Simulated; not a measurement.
**Glassy 67SiO2-33BaO (mol %) (131 atoms): cost and accuracy of settings**

Aim: see how far forces, energy, pressure and gap of glassy 67SiO2-33BaO (mol %) (131 atoms) move when the settings change, and what each change costs.

Main program and level: unnamed code; Kohn-Sham DFT, PBE, PAW (set soft_2), plane waves.

### 1. The starting structure

The cell holds 131 atoms: 33 Si, 16 Ba and 82 O. Its edges and angles: a = 12.713 Å, b = 12.713 Å, c = 12.713 Å, α = 90.0°, β = 90.0°, γ = 90.0°. 131 atoms (33 Si, 16 Ba, 82 O) placed at random at 3.48 g/cm³, melted at 4000 K for 10 ps at fixed volume with the Morse and Coulomb pair potential with partial charges (Pedone, Malavasi, Menziani, Cormack and Segre, J. Phys. Chem. B 110, 11780 (2006)). Quenched from 4000 K to 300 K at 50 K/ps and fixed volume, held 10 ps at zero pressure, then minimised at fixed cell.

Limits known from the start: The quench rate of 50 K/ps far exceeds what a furnace or splat quench reaches, so expect more defects and frozen-in strain than in a real sample. The network of bonds at the start is that of the classical potential that made the cell, and needn't be the one that DFT or experiment would give. The Brillouin zone is sampled at Γ only, in a cell whose shortest periodic width is 13 Å. No spin–orbit coupling is included, so levels derived from the heavy atoms are approximate.

### 2. Plane-wave single point

The first run fixes the reference, at a cutoff of 420 eV.

input.yaml reads:

```yaml
crystal:
  lattice:
    - [12.71338, 0.0, 0.0]
    - [0.0, 12.71338, 0.0]
    - [0.0, 0.0, 12.71338]
  atoms:
    - { symbol: Si, position: [0.67203, 0.29873, 0.71087] }
    - { symbol: Si, position: [0.19271, 0.08804, 0.99375] }
    - { symbol: Si, position: [0.4733, 0.22008, 0.56967] }
    - { symbol: Si, position: [0.85672, 0.83238, 0.35186] }
    - { symbol: Si, position: [0.48032, 0.10079, 0.97141] }
    - { symbol: Si, position: [0.78712, 0.45154, 0.46458] }
    - { symbol: Si, position: [0.45631, 0.85217, 0.48543] }
    - { symbol: Si, position: [0.0203, 0.9409, 0.10388] }
    - { symbol: Si, position: [0.66278, 0.52421, 0.81867] }
    - { symbol: Si, position: [0.01571, 0.37406, 0.76419] }
    - { symbol: Si, position: [0.22397, 0.50856, 0.79119] }
    - { symbol: Si, position: [0.65709, 0.08279, 0.81192] }
    - { symbol: Si, position: [0.47495, 0.00651, 0.67938] }
    - { symbol: Si, position: [0.85571, 0.22145, 0.16692] }
    - { symbol: Si, position: [0.96245, 0.55623, 0.59784] }
    - { symbol: Si, position: [0.72014, 0.75892, 0.80053] }
    - { symbol: Si, position: [0.09593, 0.93666, 0.67581] }
    - { symbol: Si, position: [0.08406, 0.53689, 0.23842] }
    - { symbol: Si, position: [0.93157, 0.05404, 0.31371] }
    - { symbol: Si, position: [0.56586, 0.28558, 0.12373] }
    - { symbol: Si, position: [0.8407, 0.46664, 0.22569] }
    - { symbol: Si, position: [0.40528, 0.61793, 0.44832] }
    - { symbol: Si, position: [0.14206, 0.13476, 0.4202] }
    - { symbol: Si, position: [0.43101, 0.92213, 0.13891] }
    - { symbol: Si, position: [0.81932, 0.22577, 0.53727] }
    - { symbol: Si, position: [0.96111, 0.74389, 0.76845] }
    - { symbol: Si, position: [0.20258, 0.37819, 0.38775] }
    - { symbol: Si, position: [0.08488, 0.78306, 0.27191] }
    - { symbol: Si, position: [0.29508, 0.928, 0.82572] }
    - { symbol: Si, position: [0.66792, 0.49857, 0.05742] }
    - { symbol: Si, position: [0.32174, 0.42447, 0.58325] }
    - { symbol: Si, position: [0.03615, 0.16102, 0.62894] }
    [... 93 atom lines left out ...]
    - { symbol: O, position: [0.35403, 0.89076, 0.41953] }
    - { symbol: O, position: [0.67086, 0.45301, 0.50325] }
    - { symbol: O, position: [0.97064, 0.21601, 0.11862] }
    - { symbol: O, position: [0.407, 0.96538, 0.77652] }
    - { symbol: O, position: [0.12968, 0.16454, 0.91622] }
    - { symbol: O, position: [0.65848, 0.21075, 0.80345] }
kpoints:
  mp_grid: { grid: [1, 1, 1] }
hamiltonian:
  xc: pbe
scf:
  occupations: { method: gaussian, width: 0.05 }
output:
  forces: true
  stress: true
  populations: true
  dos:
    method: { smearing: { sigma: 0.08 } }
    de: 0.1
    projected: { site_lists: { Ba: [Ba], O: [O], Si: [Si] } }
  eigenvalues: true
  write_density: true
  write_potential: true
  volumetric_format: npy
```

The run is started by

```bash
$ dft run input.yaml --threads 4 --pin off --max-ram 8192MiB --backend cpu --events-out ev --progress --plain --runs-dir out
```

Numbers of over 12 decimals in the logs are rounded to 6 here.

Log:

```text
Engine: dft, x86_64-unknown-linux-gnu
Pseudopotentials: kind: paw
Pseudopotential: Si, paw, valence charge 4, recommended cutoff 420 eV (normal), Si.paw
Pseudopotential: Ba, paw, valence charge 10, recommended cutoff 420 eV (normal), Ba.paw
Pseudopotential: O, paw, valence charge 6, recommended cutoff 420 eV (normal), O.paw
[... 5 lines on functional and potentials left out ...]
Crystal: 131 atoms, lattice volume = 2054.864 Å³
Basis set: ecut = 420 eV, 40243 PW (Γ), exchange–correlation on 180×180×180 points (8 copies of the dense FFT grid, shifted against one another)
Bands: 523, of which v1, the nominal top of the filled ones, is band 392 counted from 1 (391 counted from 0)
Symmetry: 1 space group operations
Space group: P1 (ITA 1), of the structure as read, at distance tolerance 1.3e-4 Å
k-points: 1
[... 7 lines on functional and potentials left out ...]
Initial density: superposition of atomic densities (neutral atoms: chi_scale 0, normalization atom), corrected by the library's trained network
Initial wavefunctions: pseudopotential atomic-orbital guess
Functional: x = pbe(κ = 0.804, μ = 0.219515), c = pbe(β = 0.066725)
SCF iter   1: F=—  HF=-162862.105072 eV  |F-HF|=—  |Δ(HF+E_count)|=         —  Δρ=2.00e-3  dr2=1.44e-1  ethr=1.77e-3  ⟨swp⟩=6.0  Hψ=2465  notcnv=0  defer=102
preconditioner: auto → Resta (q_TF=auto, 2.324 Å⁻¹)  ε∞=3.4  [insulator: Δε(μ)=3.002 eV  Ē_g=14.507 eV  σ=0.050 eV  W_gap=1.00  n_scr=460 (ndim 8)  ℏωp=22.5 eV  f_vac=0.114  D(μ)=0.00/eV (n_scr^D=0)  ε∞_Penn≈3.4]
SCF iter   2: F=—  HF=-162862.099982 eV  |F-HF|=—  |Δ(HF+E_count)|=   5.09e-3  Δρ=1.04e-3  dr2=3.65e-2  ethr=1.83e-5  ⟨swp⟩=2.0  Hψ=904  notcnv=0  defer=112
SCF iter   3: F=—  HF=-162862.100694 eV  |F-HF|=—  |Δ(HF+E_count)|=   7.12e-4  Δρ=5.41e-4  dr2=1.02e-2  ethr=4.66e-6  ⟨swp⟩=2.0  Hψ=723  notcnv=0  defer=112
SCF iter   4: F=—  HF=-162862.099540 eV  |F-HF|=—  |Δ(HF+E_count)|=   1.15e-3  Δρ=1.79e-4  dr2=9.66e-4  ethr=1.31e-6  ⟨swp⟩=2.0  Hψ=722  notcnv=0  defer=112
SCF iter   5: F=—  HF=-162862.099582 eV  |F-HF|=—  |Δ(HF+E_count)|=   4.17e-5  Δρ=1.19e-4  dr2=2.54e-4  ethr=1.23e-7  ⟨swp⟩=2.0  Hψ=776  notcnv=0  defer=112
SCF iter   6: F=—  HF=-162862.099553 eV  |F-HF|=—  |Δ(HF+E_count)|=   2.89e-5  Δρ=3.37e-5  dr2=2.25e-5  ethr=3.24e-8  ⟨swp⟩=2.0  Hψ=760  notcnv=0  defer=112
SCF iter   7: F=—  HF=-162862.100235 eV  |F-HF|=—  |Δ(HF+E_count)|=   6.82e-4  Δρ=1.25e-5  dr2=3.09e-6  ethr=2.87e-9  ⟨swp⟩=2.0  Hψ=899  notcnv=0  defer=124
SCF iter   8: F=—  HF=-162862.100238 eV  |F-HF|=—  |Δ(HF+E_count)|=   2.65e-6  Δρ=9.05e-6  dr2=1.40e-6  ethr=3.94e-10  ⟨swp⟩=2.0  Hψ=775  notcnv=0  defer=124
SCF iter   9: F=-162862.100238 eV  HF=-162862.100238 eV  |F-HF|=5.08e-8  |Δ(HF+E_count)|=   1.23e-8  Δρ=1.95e-6  dr2=7.53e-8  ethr=1.28e-11  ⟨swp⟩=24.0  Hψ=5749  notcnv=0
SCF 1 converged in 9 iterations: F = -162862.100238 eV  dr2 = 7.53e-8
  greatest PAW one-centre occupation: 0.955 electrons in one spin orbital (limit 2), on the Ba atom at site 40 (counted from 0), in its partial waves of l = 0
SCF converged after 9 iterations
Free energy (F): -162862.100238 eV
Harris-Foulkes:  -162862.100238 eV  (|F-HF|=5.08e-8)
Internal energy: -162862.100238 eV  (E = F + TS)
E sigma→0 (E₀):  -162862.100238 eV
Fermi energy:    6.902884 eV
--- Per-component energies (eV) ---
  E_band       = -2825.425855
  E_kinetic    = 18838.096900
  E_local      = -47031.906150  (includes V_loc(G=0)·N_el)
  E_nonlocal   = 5662.217778
  E_hartree    = 17466.941453
  E_xc         = -10657.662363
  E_vxc        = -11559.755968  (∫ρ·V_xc dr)
  E_paw        = -113571.363248  (= ΣΔE_a)
  E_vpaw       = -3668.165677  (= ΣTr[D̂ρ^β])
  E_aug_tail   = 0.209508  (compensation charges beyond the density's cutoff)
  E_ewald      = -33568.634116
  E_smearing   = -0.000000  (= −TS)
  E_closure    = -0.000000  (closes the sum)
  Σ components = -162862.100238   (vs F -162862.100238, Δ=0.00e0)
--- Forces (eV/Å), atoms counted from 1 ---
  atom   1  Si    -0.53149673    -1.75206169    -0.89343181
  atom   2  Si    -0.36792616    -0.39036327    -0.31080965
  atom   3  Si     0.78185695     0.23482712     1.05966544
  atom   4  Si     0.59460428     0.52886906    -1.54872089
  atom   5  Si     0.08086941     0.71877452     0.01680650
  atom   6  Si     0.68058604    -1.42458747     0.24482071
  atom   7  Si    -0.65423263    -0.91737756    -0.83720488
  atom   8  Si     0.36726123     0.55813066     1.55015883
  atom   9  Si    -1.05308621     0.57987849     1.02247753
  atom  10  Si     0.53714638     1.11110730    -1.24614264
  atom  11  Si    -0.90105103    -0.27856526    -1.50110044
  atom  12  Si    -1.49674805     1.53181327    -0.41018701
  atom  13  Si    -0.47680855     1.32609524     0.18230075
  atom  14  Si     1.46115207    -0.26586492    -0.54533388
[...]
atom 130  O     -1.00469172     1.20632670    -1.17384341
  atom 131  O     -0.10226000     0.92411165     0.89532099
  max |Σ_I F_I| component: 6.69e-5 eV/Å
--- Stress (GPa, compression-positive) ---
        6.609203      -0.888155       0.039617
       -0.888154       2.071561      -0.071530
        0.039616      -0.071529       4.642100
  P = ⅓ Tr σ = 4.4410 GPa (44.410 kbar)
--- Band table (eV) ---
  k-point 0: bands = ["-21.8784", "-21.8653", "-21.5741", "-21.5338", [... 507 levels ...], "13.3699", "13.3835", "13.3919", "13.4036", "13.4224", "13.4488", "13.4697", "13.5103", "13.5322", "13.5399", "13.5661", "13.5695"]
--- Löwdin populations: 131 sites ---
  site symbol       q [e]
     0     Si      2.2289
     1     Si      2.3626
     2     Si      2.3375
[...]
130      O      6.8192
  spilling = 0.014490 (of n_electrons = 784.000000)
```

The job ended after 36 s (4 threads of AMD EPYC 9B14 (Zen 4), shared host; peak memory 3.1 GiB).

Numbers from this run:

- free energy: -162862.1002 eV
- free energy per atom: -1243.2221 eV/atom
- SCF cycles: 9
- pressure: 4.441 GPa
- r.m.s. force component: 0.9708 eV/Å
- longest force: 3.409 eV/Å
- Fermi energy: 6.903 eV
- gap (highest filled to lowest empty level): 2.766 eV
- spilling of the projection: 0.01449

The r.m.s. force component of 0.97 eV/Å and the pressure of 4.4 GPa set the scale for the differences below.

### 3. Functional HSE06

HSE06 mixes in a quarter of exact exchange at short range, which counters self-interaction, at a higher cost.

This step: Kohn-Sham DFT, HSE06, PAW (set soft_2), plane waves.

input.yaml, as its differences from that of step 2:

```diff
@@ -10,3 +10,3 @@
 hamiltonian:
-  xc: pbe
+  xc: hse06
 scf:
@@ -22,4 +22 @@
   eigenvalues: true
-  write_density: true
-  write_potential: true
-  volumetric_format: npy
```

Log:

```text
Warning: output.stress: scf.convergence.dr2_threshold = 1e-7 eV (the SCF's general default) is looser than the 1.6e-9 eV advised for a printed stress (1e-10 eV for each atom of the cell: 131, of which 16 are counted). What an SCF threshold leaves in a stress goes as its square root, and in the free energy as the threshold itself, and one threshold admits the most on a small cell: [...]
Warning: output.stress: scf.exx.energy_threshold = 1e-6 eV is looser than the 1.6e-7 eV advised for a stress under a hybrid functional (1e-8 eV for each atom of the cell: 131, of which 16 are counted). Every SCF of the exchange loop can meet its threshold on dr2 while the loop round them stops early: [...]
Engine: dft, x86_64-unknown-linux-gnu
Pseudopotentials: kind: paw
Pseudopotential: Si, paw, valence charge 4, recommended cutoff 420 eV (normal), Si.paw
Pseudopotential: Ba, paw, valence charge 10, recommended cutoff 420 eV (normal), Ba.paw
Pseudopotential: O, paw, valence charge 6, recommended cutoff 420 eV (normal), O.paw
[... 5 lines on functional and potentials left out ...]
Error: memory limit exceeded: the `exchange build` phase needs 11.81 GiB against the run's memory maximum of 8.00 GiB (the exchange builds sum over pairs of orbitals there, since a memory limit declined their separable form; under a limit of 8.53 GiB or more they keep it and this SCF can start, though a later check can ask for more); [...]
with nothing else changed it takes a maximum of at least 8.53 GiB: --max-ram 8.53GiB where that set the maximum, else more of the term that did, and with no share typed, where 8.53 GiB is over 0.8 of the host's memory or its container's limit, [...]
```

Run time: 36 s. Hardware: 4 threads; peak memory 0.42 GiB.

The run ended with an error.

The program's message: “Error: memory limit exceeded: the `exchange build` phase needs 11.81 GiB against the run's memory maximum of 8.00 GiB (the exchange builds sum over pairs of orbitals there, since a memory limit declin …”

The refusal is over memory: the job needs 11.81 GiB where 8.00 GiB were allowed.

### 4. Functional HSE06

After the refusal for memory the run is tried again with basis.xc_grid typed, in the hope of saving memory. Against the reference, the functional becomes HSE06 and the exchange-correlation grid changes.

input.yaml, as its differences from that of step 3:

```diff
@@ -22 +22,3 @@
   eigenvalues: true
+basis:
+  xc_grid: 1
```

Log:

```text
Warning: output.stress: scf.convergence.dr2_threshold = 1e-7 eV (the SCF's general default) is looser than the 1.6e-9 eV advised for a printed stress (1e-10 eV for each atom of the cell: 131, of which 16 are counted). What an SCF threshold leaves in a stress goes as its square root, and in the free energy as the threshold itself, and one threshold admits the most on a small cell: [...]
Warning: output.stress: scf.exx.energy_threshold = 1e-6 eV is looser than the 1.6e-7 eV advised for a stress under a hybrid functional (1e-8 eV for each atom of the cell: 131, of which 16 are counted). Every SCF of the exchange loop can meet its threshold on dr2 while the loop round them stops early: [...]
Engine: dft, x86_64-unknown-linux-gnu
Pseudopotentials: kind: paw
Pseudopotential: Si, paw, valence charge 4, recommended cutoff 420 eV (normal), Si.paw
Pseudopotential: Ba, paw, valence charge 10, recommended cutoff 420 eV (normal), Ba.paw
Pseudopotential: O, paw, valence charge 6, recommended cutoff 420 eV (normal), O.paw
[... 5 lines on functional and potentials left out ...]
Error: memory limit exceeded: the `exchange build` phase needs 11.67 GiB against the run's memory maximum of 8.00 GiB (the exchange builds sum over pairs of orbitals there, since a memory limit declined their separable form; under a limit of 8.38 GiB or more they keep it and this SCF can start, though a later check can ask for more); [...]
with nothing else changed it takes a maximum of at least 8.38 GiB: --max-ram 8.38GiB where that set the maximum, else more of the term that did, and with no share typed, where 8.38 GiB is over 0.8 of the host's memory or its container's limit, [...]
```

Elapsed: 35 s, on 4 threads; peak memory 0.42 GiB.

The run ended with an error.

The program's message: “Error: memory limit exceeded: the `exchange build` phase needs 11.67 GiB against the run's memory maximum of 8.00 GiB (the exchange builds sum over pairs of orbitals there, since a memory limit declin …”

The refusal is over memory: the job needs 11.67 GiB where 8.00 GiB were allowed.

### 5. Functional r2SCAN (500 eV)

The meta-GGA r2SCAN uses the kinetic energy density as well as the density and its gradient. Besides, the cutoff goes from 420 to 500 eV.

This step: Kohn-Sham DFT, r2SCAN, PAW (set soft_2), plane waves.

input.yaml, as its differences from that of step 4:

```diff
@@ -10,3 +10,3 @@
 hamiltonian:
-  xc: hse06
+  xc: r2scan
 scf:
@@ -22,3 +22 @@
   eigenvalues: true
-basis:
-  xc_grid: 1
```

Log:

```text
[...]
Crystal: 131 atoms, lattice volume = 2054.864 Å³
Basis set: ecut = 500 eV, 52179 PW (Γ), exchange–correlation on 384×384×384 points (64 copies of the dense FFT grid, shifted against one another)
Bands: 523, of which v1, the nominal top of the filled ones, is band 392 counted from 1 (391 counted from 0)
Symmetry: 1 space group operations
[...]
k-points: 1
[...]
SCF iter   1: F=—  HF=-163321.209040 eV  |F-HF|=—  |Δ(HF+E_count)|=         —  Δρ=7.71e-3  dr2=1.51e0  dr2_τ=1.01e1  ethr=1.77e-3  ⟨swp⟩=7.0  Hψ=2473  notcnv=0  defer=102
[...]
SCF iter   9: F=—  HF=-163325.002702 eV  |F-HF|=—  |Δ(HF+E_count)|=   4.45e-7  Δρ=2.57e-6  dr2=1.37e-7  dr2_τ=1.49e-8  ethr=1.69e-10  ⟨swp⟩=2.0  Hψ=774  notcnv=0  defer=124
SCF iter  10: F=-163325.002702 eV  HF=-163325.002702 eV  |F-HF|=1.55e-8  |Δ(HF+E_count)|=   9.47e-8  Δρ=1.71e-6  dr2=5.05e-8  dr2_τ=7.11e-9  ethr=1.28e-11  ⟨swp⟩=21.0  Hψ=4099  notcnv=0
SCF 1 converged in 10 iterations: F = -163325.002702 eV  dr2 = 5.05e-8
[...]
SCF converged after 10 iterations
Free energy (F): -163325.002702 eV
[...]
Internal energy: -163325.002702 eV  (E = F + TS)
E sigma→0 (E₀):  -163325.002702 eV
Fermi energy:    6.803959 eV
[...]
Σ components = -163325.002702   (vs F -163325.002702, Δ=0.00e0)
--- Forces (eV/Å), atoms counted from 1 ---
  atom   1  Si    -0.48444236    -1.83964775    -0.91296668
  atom   2  Si    -0.40151076    -0.32519774    -0.36585828
  atom   3  Si     0.74354264     0.18968073     1.01909625
  atom   4  Si     0.59980738     0.51719821    -1.56951501
[...]
atom 131  O     -0.08171385     0.80138097     0.63779661
  max |Σ_I F_I| component: 8.95e-5 eV/Å
--- Stress (GPa, compression-positive) ---
        2.971753      -0.967701       0.018282
       -0.967700      -1.744261      -0.028215
        0.018283      -0.028216       0.867502
  P = ⅓ Tr σ = 0.6983 GPa (6.983 kbar)
--- Band table (eV) ---
[...]
--- Löwdin populations: 131 sites ---
  site symbol       q [e]
     0     Si      2.1610
     1     Si      2.2952
     2     Si      2.2696
[...]
130      O      6.8523
  spilling = 0.014137 (of n_electrons = 784.000000)
```

Run time: 71 s. Hardware: 4 threads; peak memory 6 GiB; 4.5 min of CPU time.

Forces differ from the reference by 164 meV/Å r.m.s., 17 % of their size; the pressure by -3.7 GPa and the gap by +0.48 eV. It took 71 s and 10 cycles; the reference's time can't be set against it, since the two runs asked for unlike analyses.

### 6. Functional LDA

LDA has no gradient correction and tends to overbind.

This step: Kohn-Sham DFT, LDA, PAW (set soft_2), plane waves.

input.yaml, as its differences from that of step 5:

```diff
@@ -10,3 +10,3 @@
 hamiltonian:
-  xc: r2scan
+  xc: lda
 scf:
```

Log:

```text
[...]
Crystal: 131 atoms, lattice volume = 2054.864 Å³
Basis set: ecut = 420 eV, 40243 PW (Γ)
Bands: 523, of which v1, the nominal top of the filled ones, is band 392 counted from 1 (391 counted from 0)
Symmetry: 1 space group operations
[...]
k-points: 1
[...]
SCF iter   1: F=—  HF=-158255.551289 eV  |F-HF|=—  |Δ(HF+E_count)|=         —  Δρ=1.27e-2  dr2=3.14e0  ethr=1.77e-3  ⟨swp⟩=6.0  Hψ=2460  notcnv=0  defer=109
[...]
SCF iter   9: F=—  HF=-158254.670377 eV  |F-HF|=—  |Δ(HF+E_count)|=   4.88e-7  Δρ=5.32e-6  dr2=5.52e-7  ethr=3.16e-10  ⟨swp⟩=2.0  Hψ=773  notcnv=0  defer=124
SCF iter  10: F=-158254.670378 eV  HF=-158254.670378 eV  |F-HF|=1.45e-8  |Δ(HF+E_count)|=   5.88e-8  Δρ=1.24e-6  dr2=5.05e-8  ethr=1.28e-11  ⟨swp⟩=19.0  Hψ=3952  notcnv=0
SCF 1 converged in 10 iterations: F = -158254.670378 eV  dr2 = 5.05e-8
[...]
SCF converged after 10 iterations
Free energy (F): -158254.670378 eV
[...]
Internal energy: -158254.670378 eV  (E = F + TS)
E sigma→0 (E₀):  -158254.670378 eV
Fermi energy:    6.407532 eV
[...]
Σ components = -158254.670378   (vs F -158254.670378, Δ=0.00e0)
--- Forces (eV/Å), atoms counted from 1 ---
  atom   1  Si    -0.49825121    -1.77391134    -0.89286122
  atom   2  Si    -0.37176824    -0.35204288    -0.35824922
  atom   3  Si     0.73720217     0.24942558     1.03886551
  atom   4  Si     0.59355544     0.55752618    -1.52141688
[...]
atom 131  O     -0.08890314     0.70679489     0.49711584
  max |Σ_I F_I| component: 6.74e-5 eV/Å
--- Stress (GPa, compression-positive) ---
        0.255692      -0.943586       0.077341
       -0.943586      -4.449252      -0.059059
        0.077341      -0.059059      -1.740620
  P = ⅓ Tr σ = -1.9781 GPa (-19.781 kbar)
--- Band table (eV) ---
[...]
--- Löwdin populations: 131 sites ---
  site symbol       q [e]
     0     Si      2.2754
     1     Si      2.4066
     2     Si      2.3817
[...]
130      O      6.7941
  spilling = 0.014943 (of n_electrons = 784.000000)
```

Wall time 34 s (4 threads); peak memory 2.9 GiB; 2.1 min of CPU time.

Forces differ from the reference by 176 meV/Å r.m.s., 18 % of their size; the pressure by -6.4 GPa and the gap by -0.18 eV.

(Continued in part 2 of 2.)

[Logs are printed without paths, hosts, clocks, repeated set-up lines and the standing remarks that a program may print on its own settings, such as how far it seeks lower states.]

[Hosts, paths, dates, database ids (printed as entryN), source tags and the programs' standing remarks are cut or masked in the printed files.]
